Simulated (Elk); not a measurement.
# Magnetic state of SrMn2P2 from several starts

Aim: find out whether SrMn2P2 carries moments, and which collinear order costs least.

Main program and level: Elk 11.2.3 (patched build); PBE; all-electron APW+lo, Dirac cores, scalar-relativistic bands.

This is a report of a sequence of runs, with most program output left out.

## 1. The structure

The structure is trigonal, space group P-3m1 (No. 164). Conventional cell: a = 3.852 Å, b = 3.852 Å, c = 7.126 Å, α = 90.00°, β = 90.00°, γ = 120.00°. Nearest to Sr lie 6 P at 3.06 Å. Mn has 4 P at 2.27 to 2.32 Å nearest. Nearest to P lie 4 Mn at 2.27 to 2.32 Å and 3 Sr at 3.06 Å. Farther neighbours are not listed.

The cell comes from a database of computed structures and need not be the stable phase.

## 2. Run 1 (ferro ++)

The parallel start comes first: it fits the smallest cell, keeps the most symmetry and shows whether parallel moments form.

Moments are seeded by fields in the spheres (the last three columns under atoms), set against the wanted direction and reduced each loop.

Contents of elk.in:

```
tasks
  0
  33
  73

xctype
  20

reducebf
  0.5

epsengy
  1e-05

maxscl
  100

rgkmax
  7.0

nempty
  12

swidth
  0.003

lmaxi
  3

spinpol
  .true.

sppath
  './'

avec
  7.27870795991 0.00000000000 0.00000000000
  -3.63935397995 6.30354600004 0.00000000000
  0.00000000000 0.00000000000 13.46571026337

atoms
  3
  'Sr.in'
  1
  0.0000000000 0.0000000000 0.0000000000   0.000000 0.000000 0.000000
  'Mn.in'
  2
  0.6666666700 0.3333333300 0.3877740000   0.000000 0.000000 -0.175000
  0.3333333300 0.6666666700 0.6122260000   0.000000 0.000000 -0.175000
  'P.in'
  2
  0.6666666700 0.3333333300 0.7059410000   0.000000 0.000000 0.000000
  0.3333333300 0.6666666700 0.2940590000   0.000000 0.000000 0.000000

ngridk
  8 8 4

plot3d
  0 0 0
  1 0 0
  0 1 0
  0 0 1
  20 20 36
```

The run is started by

```sh
OMP_NUM_THREADS=4 elk
```

It took 3.6 min on 4 threads of Arm Neoverse V2, shared host; peak memory 0.46 GiB; 14 min of CPU time.

Spin moment in the muffin-tin sphere by atom:

```tsv
atom	spin moment in the muffin-tin sphere (μB)
Sr1	0.00
Mn2	2.06
Mn3	2.06
P4	-0.09
P5	-0.09
```

Numbers from this step:

* density of states at the Fermi level: 3.538 states/eV/cell
* moment between the spheres: 0.1986 μB
* magnetization: 4.136 μB
* final state: ferromagnetic

After 22 cycles the largest moment stands at 2.06 μB.

## 3. Start 2: antiferro +-

An opposed order shows whether the pairs that it reverses prefer unlike signs.

elk.in: that of step 2 with these lines changed.

```diff
@@ -2,4 +2,2 @@
   0
-  33
-  73
 
@@ -48,3 +46,3 @@
   0.6666666700 0.3333333300 0.3877740000   0.000000 0.000000 -0.175000
-  0.3333333300 0.6666666700 0.6122260000   0.000000 0.000000 -0.175000
+  0.3333333300 0.6666666700 0.6122260000   0.000000 0.000000 0.175000
   'P.in'
@@ -56,8 +54 @@
   8 8 4
-
-plot3d
-  0 0 0
-  1 0 0
-  0 1 0
-  0 0 1
-  20 20 36
```

The run is started by

```sh
OMP_NUM_THREADS=4 elk
```

Wall time 3.9 min (4 threads); peak memory 0.46 GiB; 15 min of CPU time.

Spin moment in the muffin-tin sphere by atom:

```tsv
atom	spin moment in the muffin-tin sphere (μB)
Sr1	0.00
Mn2	2.66
Mn3	-2.66
P4	0.03
P5	-0.03
```

Numbers from this step:

```yaml
density_of_states_at_the_fermi_level: 3.790 states/eV/cell
moment_between_the_spheres: 0 μB
magnetization: 0 μB
final_state: antiferromagnetic
```

It lies 59.3 meV a seeded atom under the first start, and its largest moment is 2.66 μB against 2.06 μB.

## 4. Run 3 (no spin polarisation)

A run without seeds gives the energy of the state without moments.

elk.in: that of step 3 with these lines changed.

```diff
@@ -5,5 +5,2 @@
   20
-
-reducebf
-  0.5
 
@@ -27,5 +24,2 @@
 
-spinpol
-  .true.
-
 sppath
@@ -45,4 +39,4 @@
   2
-  0.6666666700 0.3333333300 0.3877740000   0.000000 0.000000 -0.175000
-  0.3333333300 0.6666666700 0.6122260000   0.000000 0.000000 0.175000
+  0.6666666700 0.3333333300 0.3877740000   0.000000 0.000000 0.000000
+  0.3333333300 0.6666666700 0.6122260000   0.000000 0.000000 0.000000
   'P.in'
```

The run is started by

```sh
OMP_NUM_THREADS=4 elk
```

The job ended after 24 s (4 threads; peak memory 0.18 GiB; 91 s of CPU time).

Numbers from this step:

| Item | Value |
| --- | --- |
| density of states at the Fermi level | 7.562 states/eV/cell |
| final state | non-magnetic (no spin polarisation) |

It lies 217 meV a seeded atom over the first start.

## 5. Energies of the orders

These are free energies at a smearing of 0.0816 eV, so its entropy term is in the differences. They are divided by the number of seeded atoms, so that cells of unlike size compare.

Orders:

```tsv
start	final state	typed order kept	energy over the lowest (meV a seeded atom)	largest sphere moment (μB)	net moment (μB a primitive cell)	DOS at the Fermi level (states/eV a primitive cell)	mesh matched	CPU time (s)
ferro ++	ferromagnetic	yes	59.32	2.06	4.136	3.538	yes	837.5
antiferro +-	antiferromagnetic	yes	0	2.659	0	3.79	yes	898.3
no spin polarisation	non-magnetic	-	276.2	0	0	7.562	yes	91.42
```

## 6. The lowest state with spin–orbit coupling

Orbital moments arise only with spin–orbit coupling, and measured moments hold them.

The run goes on from the saved lowest state, with the moments along the z axis of the cell.

elk.in: that of step 4 with these lines changed.

```diff
@@ -1,3 +1,4 @@
 tasks
-  0
+  1
+  15
 
@@ -5,2 +6,5 @@
   20
+
+reducebf
+  0.5
 
@@ -24,2 +28,11 @@
 
+spinpol
+  .true.
+
+spinorb
+  .true.
+
+cmagz
+  .true.
+
 sppath
@@ -39,4 +52,4 @@
   2
-  0.6666666700 0.3333333300 0.3877740000   0.000000 0.000000 0.000000
-  0.3333333300 0.6666666700 0.6122260000   0.000000 0.000000 0.000000
+  0.6666666700 0.3333333300 0.3877740000   0.000000 0.000000 -0.000175
+  0.3333333300 0.6666666700 0.6122260000   0.000000 0.000000 0.000175
   'P.in'
```

The run is started by

```sh
OMP_NUM_THREADS=4 elk
```

It took 5.3 min on 4 threads; peak memory 0.48 GiB; 21 min of CPU time.

Spin moment in the muffin-tin sphere by atom:

```tsv
atom	spin moment in the muffin-tin sphere (μB)
Sr1	0.00
Mn2	2.66
Mn3	-2.66
P4	0.03
P5	-0.03
```

This step gave:

```yaml
density_of_states_at_the_fermi_level: 3.784 states/eV/cell
moment_between_the_spheres: 0 μB
magnetization: 0 μB
final_state: antiferromagnetic
```

Orbital moment <L> in the sphere by atom:

```tsv
atom	x (μB)	y (μB)	z (μB)	size
Sr1	0.0000	0.0000	0.0000	0.0000
Mn2	0.0000	0.0000	0.0233	0.0233
Mn3	0.0000	0.0000	-0.0233	0.0233
P4	0.0000	0.0000	-0.0003	0.0003
P5	0.0000	0.0000	0.0003	0.0003
```

## 7. Results

| Property | Result |
| --- | --- |
| lowest state found | antiferromagnetic (typed antiferro +-) |
| largest site moment | 2.66 μB |
| next state | ferromagnetic, 59.3 meV a seeded atom higher |
| energy gained by spin polarisation | 276 meV a seeded atom |
| with spin–orbit coupling: largest spin moment and its orbital moment | 2.66 and 0.0233 μB |

**Reading.** The lowest state found is antiferromagnetic, reached from the start antiferro +-, with moments up to 2.66 μB. The next state costs 59 meV a seeded atom. The orbital moment is almost quenched. Only 3 starts are shown; other collinear patterns, canted and longer-period orders are not.

[Logs and program files are shortened in this print: banners, set-up blocks, solver, clock and traceback lines can be left out without a mark of their own.]

[Logs are printed without paths, hosts, clocks, repeated set-up lines and the standing remarks that a program may print on its own settings, such as how far it seeks lower states.]

[Hosts, paths, dates, database ids (printed as entryN), source tags and the programs' standing remarks are cut or masked in the printed files.]

[Where a cell is said to come from a database of computed structures, the database is the Materials Project.]
